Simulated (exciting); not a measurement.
Consider TlF, space group Fm-3m.

```xyz
2
Lattice="0.0000 2.7741 2.7741 2.7741 0.0000 2.7741 2.7741 2.7741 0.0000" Properties=species:S:1:pos:R:3 pbc="T T T"
Tl    0.0000    0.0000    0.0000
F     2.7741    2.7741    2.7741
```

Absorber: atom 1, with 6 F at 2.77 Å (octahedral, site symmetry m-3m). Method: exciting, all-electron LAPW+lo, LDA, exchange and screened direct term (singlet BSE), 4×4×4 shifted k points, 17 conduction bands, |G+q| up to 3 bohr⁻¹ (2 in the exchange term), full RPA screening with nempty = 39, Lorentzian half width 2.83 eV.

Predict the Tl L₃ near-edge structure at this level.

Bound core exciton? No bright one: the first bright state (over 5 % of the brightest) lies at 1.47 eV from the Kohn–Sham onset and at 1.12 eV from the lowest bare transition of its own mesh; weaker or dark states reach down to -0.56 eV. Maxima (height): 11.2 eV (1.00) and 20.7 eV (0.69).

Energy from the Kohn–Sham onset, core level to the lowest empty state found on the meshes used; Im ε in relative units:

| E (eV) | Im ε |
| --- | --- |
| -12.0 | 0.03 |
| -11.5 | 0.03 |
| -11.0 | 0.04 |
| -10.5 | 0.04 |
| -10.0 | 0.04 |
| -9.5 | 0.04 |
| -9.0 | 0.04 |
| -8.5 | 0.05 |
| -8.0 | 0.05 |
| -7.5 | 0.05 |
| -7.0 | 0.05 |
| -6.5 | 0.06 |
| -6.0 | 0.06 |
| -5.5 | 0.07 |
| -5.0 | 0.07 |
| -4.5 | 0.08 |
| -4.0 | 0.08 |
| -3.5 | 0.09 |
| -3.0 | 0.10 |
| -2.5 | 0.11 |
| -2.0 | 0.12 |
| -1.5 | 0.14 |
| -1.0 | 0.15 |
| -0.5 | 0.17 |
| 0.0 | 0.19 |
| 0.5 | 0.22 |
| 1.0 | 0.24 |
| 1.5 | 0.27 |
| 2.0 | 0.29 |
| 2.5 | 0.32 |
| 3.0 | 0.34 |
| 3.5 | 0.37 |
| 4.0 | 0.39 |
| 4.5 | 0.42 |
| 5.0 | 0.45 |
| 5.5 | 0.49 |
| 6.0 | 0.54 |
| 6.5 | 0.59 |
| 7.0 | 0.65 |
| 7.5 | 0.71 |
| 8.0 | 0.76 |
| 8.5 | 0.82 |
| 9.0 | 0.87 |
| 9.5 | 0.92 |
| 10.0 | 0.95 |
| 10.5 | 0.98 |
| 11.0 | 1.00 |
| 11.5 | 1.00 |
| 12.0 | 0.98 |
| 12.5 | 0.95 |
| 13.0 | 0.91 |
| 13.5 | 0.87 |
| 14.0 | 0.83 |
| 14.5 | 0.79 |
| 15.0 | 0.75 |
| 15.5 | 0.71 |
| 16.0 | 0.68 |
| 16.5 | 0.66 |
| 17.0 | 0.65 |
| 17.5 | 0.64 |
| 18.0 | 0.64 |
| 18.5 | 0.65 |
| 19.0 | 0.66 |
| 19.5 | 0.67 |
| 20.0 | 0.68 |
| 20.5 | 0.69 |
| 21.0 | 0.69 |
| 21.5 | 0.68 |

Binding energies aren't converged on 64 k points, and fine structure above the first lines is partly noise of the mesh. The kernel cutoff is low for a compact core orbital, so the effect of exchange is a lower bound. The zero comes from the unshifted 4×4×4 ground-state mesh; it is exact only where the band minimum lies on that mesh. The conduction states carry no spin here, so the exchange coupling to the spinor core hole is only partly held. This core level is treated alone, with no coupling to its spin–orbit partner. The structure is a Materials Project entry, computed there, and may be a hypothetical form.

Wall times in the study that this comes from, which may hold more runs than are used here (exciting, LDA, LAPW, TlF, 2 atoms, k-mesh 4×4×4), all on 4 MPI ranks of Arm Neoverse V1, shared host:

| run | empty bands | runs | wall time |
| --- | --- | --- | --- |
| SCF | – | 2 | 20 s each |
| core-level BSE | 17 | 1 | 8.8 min |

Each time is that of one step. Some steps read the files of earlier runs, which need not all be listed here.

[Banner, clock and machine lines of the logs are left out without a mark of their own.]

[Logs are printed without paths, hosts, clocks, repeated set-up lines and the standing remarks that a program may print on its own settings, such as how far it seeks lower states.]

[Hosts, paths, dates, database ids (printed as entryN), source tags and the programs' standing remarks are cut or masked in the printed files.]
